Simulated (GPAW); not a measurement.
# Optical response of PbO2 (Plattnerite), part 2 of 2

Aim: the dielectric function of PbO2 (Plattnerite), and the optical constants that follow from it.

GPAW 26.7.0; DFT, PBE, plane-wave PAW (GPAW data sets), scalar-relativistic, RPA, optical limit.

So far. Step 2 (Ground state): There are states at the Fermi level within the smearing, so the occupations stay smeared and the carriers get a Drude term.

## 4. Dielectric function, RPA

Transitions between filled and empty bands, summed over the zone, give the optical response, so mesh, band count and broadening shape it.

The induced potential is part of this response.

This step: DFT, PBE, plane-wave PAW (GPAW data sets), scalar-relativistic, RPA, optical limit (GPAW 26.7.0).

The input, df.py:

```python
from gpaw.response.df import DielectricFunction

df = DielectricFunction('full.gpw', frequencies={'type': 'nonlinear', 'domega0': 0.03, 'omega2': 8},
                        ecut=80,
                        eta=0.1,
                        nbands=55,
                        rate=0.1,
                        txt='df.txt')
for direction in ['x', 'z']:
    df.get_dielectric_function(xc='RPA', direction=direction, filename=f'df_{direction}.csv')
```

On the command line:

```console
OMP_NUM_THREADS=1 python df.py
```

The program printed:

```text
Using integrator: PointIntegrator
NonLinearFrequencyDescriptor(from 0.000 to 47.253 eV, 458 points)
Nonperiodic BCs:  [False False False]
Using integrator: PointIntegrator
NonLinearFrequencyDescriptor(from 0.000 to 47.253 eV, 458 points)
Nonperiodic BCs:  [False False False]
Using integrator: PointIntegrator

Calculating chi0 body with:
    Ground state adapter containing:
    Number of spins: 1
    Number of kpoints: 768
    Number of irreducible kpoints: 147
    Number of completely occupied states: 22
    Number of partially occupied states: 27

    Linear response parametrization:
    q_c: [0.0, 0.0, 0.0]
    Number of frequency points: 458
    Planewave cutoff: 80.0
    Number of bands: 55
    Number of planewaves: 145
    Broadening (eta): 0.1

Integrating chi0 body.

Symmetries of q_c:
    Direct symmetries (Uq -> q): 8
    Indirect symmetries (TUq -> q): 0
In total 8 allowed symmetries.

147 groups of equivalent kpoints. 80.859375% reduction.

Integral kind: spectral function

Calculating chi0 optical extensions with:
    Ground state adapter containing:
    Number of spins: 1
    Number of kpoints: 768
    Number of irreducible kpoints: 147
    Number of completely occupied states: 22
    Number of partially occupied states: 27

    Linear response parametrization:
    Number of frequency points: 458
    Planewave cutoff: 80.0
    Number of bands: 55
    Number of planewaves: 145
    Broadening (eta): 0.1
Integrating chi0 head and wings.

Symmetries of q_c:
    Direct symmetries (Uq -> q): 8
    Indirect symmetries (TUq -> q): 0
In total 8 allowed symmetries.

147 groups of equivalent kpoints. 80.859375% reduction.

Integral kind: spectral function wings

Calculating drude chi0 with:
    Number of frequency points:458
    Plasma frequency decay rate: 0.1 eV

    Ground state adapter containing:
    Number of spins: 1
    Number of kpoints: 768
    Number of irreducible kpoints: 147
    Number of completely occupied states: 22
    Number of partially occupied states: 27

Symmetries of q_c:
    Direct symmetries (Uq -> q): 8
    Indirect symmetries (TUq -> q): 0
In total 8 allowed symmetries.

147 groups of equivalent kpoints. 80.859375% reduction.

Integral kind: intraband
Plasma frequency:
[[0.91-0.j 0.  -0.j 0.  +0.j]
 [0.  -0.j 0.91-0.j 0.  +0.j]
 [0.  +0.j 0.  +0.j 1.02+0.j]]
```

It took 81 s on 1 thread of Intel Xeon Platinum 8375C at 2.90GHz (Ice Lake), shared host; peak memory 0.69 GiB.

The Im ε has structure finer than the step of the table below, so its rows give means over 1 eV, whole bins alone (the curve runs from 0.305 to 25.0 eV). Peaks (eV: height): E ∥ x 0.7: 4.12, 1.5: 4.07, 2.2: 3.05, 4.2: 6.40, 8.0: 4.69, 13.8: 2.67; E ∥ z 2.2: 4.40, 2.7: 4.49, 4.2: 4.99, 5.5: 5.50, 5.9: 4.44, 7.5: 10.0, 8.3: 6.17.

Sum at mesh points, not converged in k. Im ε against photon energy; means over each step:

```csv
photon energy (eV),E ∥ x,E ∥ z
1,3.12,2.35
2,2.85,3.33
3,2.70,3.82
4,5.23,4.56
5,4.00,4.48
6,2.70,3.74
7,2.95,7.20
8,4.07,6.30
9,2.79,3.50
10,2.16,1.82
11,1.94,1.89
12,1.84,2.39
13,2.40,1.75
14,2.36,1.68
15,1.85,1.57
16,1.52,1.62
17,1.19,1.33
18,0.977,0.963
19,0.891,0.763
20,0.773,0.565
21,0.717,0.621
22,0.854,0.741
23,0.885,0.755
24,0.721,0.604
```

Values under 1 per cm are given as 1; sum at mesh points, not converged in k. Absorption coefficient against photon energy:

```
photon energy (eV)  E ∥ x (1/cm)  E ∥ z (1/cm)
               0.5         26979         27919
               1.0         62753         33646
               1.5         1.1e5         1.0e5
               2.0         96238         1.0e5
               2.5         1.3e5         1.5e5
               3.0         1.6e5         2.2e5
               3.5         2.5e5         3.1e5
               4.0         4.1e5         3.6e5
               4.5         6.5e5         4.8e5
               5.0         6.2e5         4.6e5
               5.5         4.4e5         7.0e5
               6.0         5.2e5         6.1e5
               6.5         4.6e5         4.9e5
               7.0         6.3e5         9.2e5
               7.5         6.7e5         1.6e6
               8.0         1.1e6         1.3e6
               8.5         1.1e6         1.6e6
               9.0         9.6e5         1.5e6
               9.5         8.3e5         1.4e6
              10.0         8.3e5         1.0e6
              10.5         9.0e5         9.1e5
              11.0         9.0e5         9.6e5
              11.5         8.1e5         1.1e6
              12.0         8.7e5         1.2e6
              12.5         9.9e5         1.5e6
              13.0         1.2e6         1.3e6
              13.5         1.3e6         1.0e6
              14.0         1.4e6         1.2e6
              14.5         1.4e6         1.2e6
              15.0         1.4e6         1.2e6
              15.5         1.4e6         1.3e6
              16.0         1.3e6         1.4e6
              16.5         1.5e6         1.6e6
              17.0         1.3e6         1.5e6
              17.5         1.1e6         1.4e6
              18.0         1.2e6         1.4e6
              18.5         1.1e6         1.2e6
              19.0         1.1e6         1.2e6
              19.5         1.0e6         9.7e5
              20.0         1.0e6         8.3e5
              20.5         9.4e5         8.2e5
              21.0         8.0e5         8.5e5
              21.5         1.0e6         9.0e5
              22.0         1.1e6         1.0e6
              22.5         1.1e6         1.1e6
              23.0         1.3e6         1.2e6
              23.5         1.2e6         1.1e6
              24.0         1.1e6         9.9e5
              24.5         1.0e6         9.6e5
```

The reflectivity at normal incidence has structure finer than the step of the table below, so its rows give means over 0.5 eV, whole bins alone (the curve runs from 0.305 to 25.0 eV). Peaks (eV: height): E ∥ x 0.72: 24.7, 1.49: 23.1, 4.20: 28.0, 8.03: 25.3, 13.95: 20.3, 15.44: 19.4, 16.75: 19.2; E ∥ z 2.13: 25.4, 5.47: 25.4, 7.67: 45.7, 8.45: 41.4, 12.59: 25.2, 16.96: 22.9.

Sum at mesh points, not converged in k. Table of reflectivity at normal incidence by photon energy; means over each step:

```
photon energy (eV)  E ∥ x (%)  E ∥ z (%)
               1.0       21.1       22.4
               1.5       21.5       23.7
               2.0       18.4       23.4
               2.5       18.1       22.6
               3.0       18.7       21.8
               3.5       22.3       23.3
               4.0       25.8       23.3
               4.5       26.9       23.1
               5.0       21.8       20.9
               5.5       14.3       21.8
               6.0       14.8       19.7
               6.5       13.5       22.1
               7.0       16.0       30.0
               7.5       18.4       40.7
               8.0       23.0       35.0
               8.5       22.3       39.2
               9.0       20.0       38.5
               9.5       14.8       36.2
              10.0       13.2       24.6
              10.5       13.4       16.1
              11.0       12.3       14.1
              11.5       10.3       14.5
              12.0       10.1       17.1
              12.5       11.4       23.1
              13.0       14.0       20.2
              13.5       16.3       14.1
              14.0       18.9       15.4
              14.5       18.3       15.7
              15.0       16.2       14.3
              15.5       18.6       15.0
              16.0       16.2       16.5
              16.5       17.3       18.9
              17.0       17.6       21.7
              17.5       13.2       19.5
              18.0       12.9       20.3
              18.5       10.4       16.1
              19.0       10.8       18.5
              19.5       9.20       14.2
              20.0       8.19       9.28
              20.5       7.16       6.96
              21.0       4.82       6.11
              21.5       5.66       5.66
              22.0       6.86       6.67
              22.5       6.38       6.93
              23.0       8.04       8.79
              23.5       8.86       8.54
              24.0       8.71       7.60
              24.5       6.66       6.22
```

The loss function −Im 1/ε at q → 0 has structure finer than the step of the table below, so its rows give means over 0.5 eV, whole bins alone (the curve runs from 0.305 to 25.0 eV). Peaks (eV: height): E ∥ x 9.35: 0.450, 19.33: 1.11, 24.19: 1.18; E ∥ z 10.31: 0.622, 19.57: 1.68, 24.04: 1.25.

Sum at mesh points, not converged in k. Loss function −Im 1/ε at q → 0 against energy loss; means over each step:

```csv
energy loss (eV),E ∥ x,E ∥ z
1.0,0.0685,0.0388
1.5,0.0783,0.0508
2.0,0.0783,0.0572
2.5,0.0765,0.0699
3.0,0.0752,0.0765
3.5,0.0697,0.0812
4.0,0.0940,0.0968
4.5,0.147,0.117
5.0,0.236,0.127
5.5,0.247,0.142
6.0,0.206,0.130
6.5,0.202,0.0941
7.0,0.183,0.0926
7.5,0.168,0.105
8.0,0.213,0.181
8.5,0.267,0.181
9.0,0.357,0.246
9.5,0.418,0.342
10.0,0.382,0.537
10.5,0.404,0.579
11.0,0.425,0.494
11.5,0.422,0.436
12.0,0.382,0.381
12.5,0.328,0.429
13.0,0.332,0.585
13.5,0.360,0.638
14.0,0.414,0.559
14.5,0.504,0.607
15.0,0.522,0.626
15.5,0.580,0.600
16.0,0.678,0.611
16.5,0.667,0.614
17.0,0.865,0.761
17.5,0.945,0.887
18.0,0.983,1.03
18.5,0.977,1.14
19.0,0.994,1.33
19.5,1.07,1.60
20.0,1.01,1.41
20.5,1.04,1.17
21.0,0.831,1.05
21.5,0.770,0.909
22.0,0.842,0.970
22.5,0.840,0.947
23.0,0.859,1.06
23.5,1.00,1.21
24.0,1.14,1.22
24.5,1.08,1.09
```

The Im ε, E ∥ x has structure finer than the step of the table below, so its rows give means over 0.5 eV, whole bins alone (the curve runs from 0.305 to 25.0 eV). Peaks (eV: height): without local fields 0.75: 4.23, 1.52: 4.19, 4.20: 6.94, 7.67: 4.13, 13.77: 3.12; with local fields 0.75: 4.12, 1.52: 4.07, 2.17: 3.05, 4.20: 6.40, 7.97: 4.69, 13.77: 2.67.

Sum at mesh points, not converged in k. Im ε, E ∥ x against photon energy; means over each step:

| photon energy (eV) | without local fields | with local fields |
| --- | --- | --- |
| 1.0 | 3.27 | 3.14 |
| 1.5 | 3.55 | 3.44 |
| 2.0 | 2.69 | 2.61 |
| 2.5 | 2.56 | 2.51 |
| 3.0 | 2.67 | 2.61 |
| 3.5 | 3.73 | 3.55 |
| 4.0 | 5.81 | 5.42 |
| 4.5 | 6.12 | 5.74 |
| 5.0 | 3.98 | 3.90 |
| 5.5 | 2.80 | 2.68 |
| 6.0 | 2.96 | 2.83 |
| 6.5 | 2.63 | 2.55 |
| 7.0 | 3.17 | 3.06 |
| 7.5 | 3.57 | 3.60 |
| 8.0 | 3.81 | 4.23 |
| 8.5 | 3.52 | 3.59 |
| 9.0 | 2.75 | 2.75 |
| 9.5 | 2.17 | 2.16 |
| 10.0 | 2.25 | 2.17 |
| 10.5 | 2.24 | 2.12 |
| 11.0 | 2.06 | 1.97 |
| 11.5 | 1.89 | 1.77 |
| 12.0 | 2.02 | 1.82 |
| 12.5 | 2.54 | 2.10 |
| 13.0 | 2.96 | 2.42 |
| 13.5 | 2.97 | 2.52 |
| 14.0 | 2.76 | 2.39 |
| 14.5 | 2.26 | 1.98 |
| 15.0 | 2.16 | 1.87 |
| 15.5 | 1.91 | 1.73 |
| 16.0 | 1.84 | 1.46 |
| 16.5 | 1.74 | 1.49 |
| 17.0 | 1.33 | 1.16 |
| 17.5 | 1.17 | 1.02 |
| 18.0 | 1.10 | 0.983 |
| 18.5 | 1.01 | 0.919 |
| 19.0 | 0.943 | 0.918 |
| 19.5 | 0.814 | 0.791 |
| 20.0 | 0.802 | 0.790 |
| 20.5 | 0.689 | 0.699 |
| 21.0 | 0.742 | 0.689 |
| 21.5 | 0.960 | 0.837 |
| 22.0 | 0.966 | 0.867 |
| 22.5 | 0.906 | 0.832 |
| 23.0 | 0.969 | 0.924 |
| 23.5 | 0.813 | 0.836 |
| 24.0 | 0.717 | 0.714 |
| 24.5 | 0.747 | 0.638 |

Optical constants at common wavelengths, from n + ik = √ε:

```
wavelength (nm)   n x    k x  R (%) x   1/α x   n z    k z  R (%) z   1/α z
           1064  2.51  0.539     20.4  157 nm  2.77  0.437     23.1  194 nm
            800  2.49  0.818     22.5   78 nm  2.68  0.682     23.5   93 nm
            405  2.36  0.520     18.4   62 nm  2.54  0.786     22.8   41 nm
            365  2.59  0.623     22.0   47 nm  2.61  0.854     24.1   34 nm
            308  2.56  1.048     25.6   23 nm  2.45  0.879     22.7   28 nm
            248  1.52  1.191     21.8   17 nm  2.11  0.909     19.7   22 nm
            193  1.68  0.723     12.8   21 nm  2.33  0.701     19.5   22 nm
```

In reflection the computed colour is grey: x = 0.318, y = 0.328, luminous reflectivity 21 %.

## 5. What came out

**Reading.** At this level (PBE, RPA) PbO2 is a metal. The mesh is too coarse to trust the carriers' weight, the reflectivity or the colour to better than tens of per cent. In reflection the computed colour is grey: x = 0.318, y = 0.328, luminous reflectivity 21 %. The carriers' damping of 0.1 eV is typed, not computed; it shapes the response at the lowest energies. Spin-orbit coupling is left out although heavy atoms are present. The curves end at 25 eV, about where the summed bands run out. In this version of GPAW the matrix elements of the optical limit are incomplete, which can lower ε − 1 by up to a tenth where first-row anions or d states rule, and shift it by more in d metals. GPAW's carrier term has the form −ωp²/(ω + i·rate)², which damps like twice the rate and fails at low energy, so the curves leave the lowest energies out. The sum runs over mesh points 0.16 Å⁻¹ apart with no interpolation, so peaks are partly noise of the mesh, and the Drude plasma energy, a sum over the Fermi surface, isn't converged.

[Machine, clock and banner lines and Python warnings are left out of the logs.]

[Logs are printed without paths, hosts, clocks, repeated set-up lines and the standing remarks that a program may print on its own settings, such as how far it seeks lower states.]

[Hosts, paths, dates, database ids (printed as entryN), source tags and the programs' standing remarks are cut or masked in the printed files.]
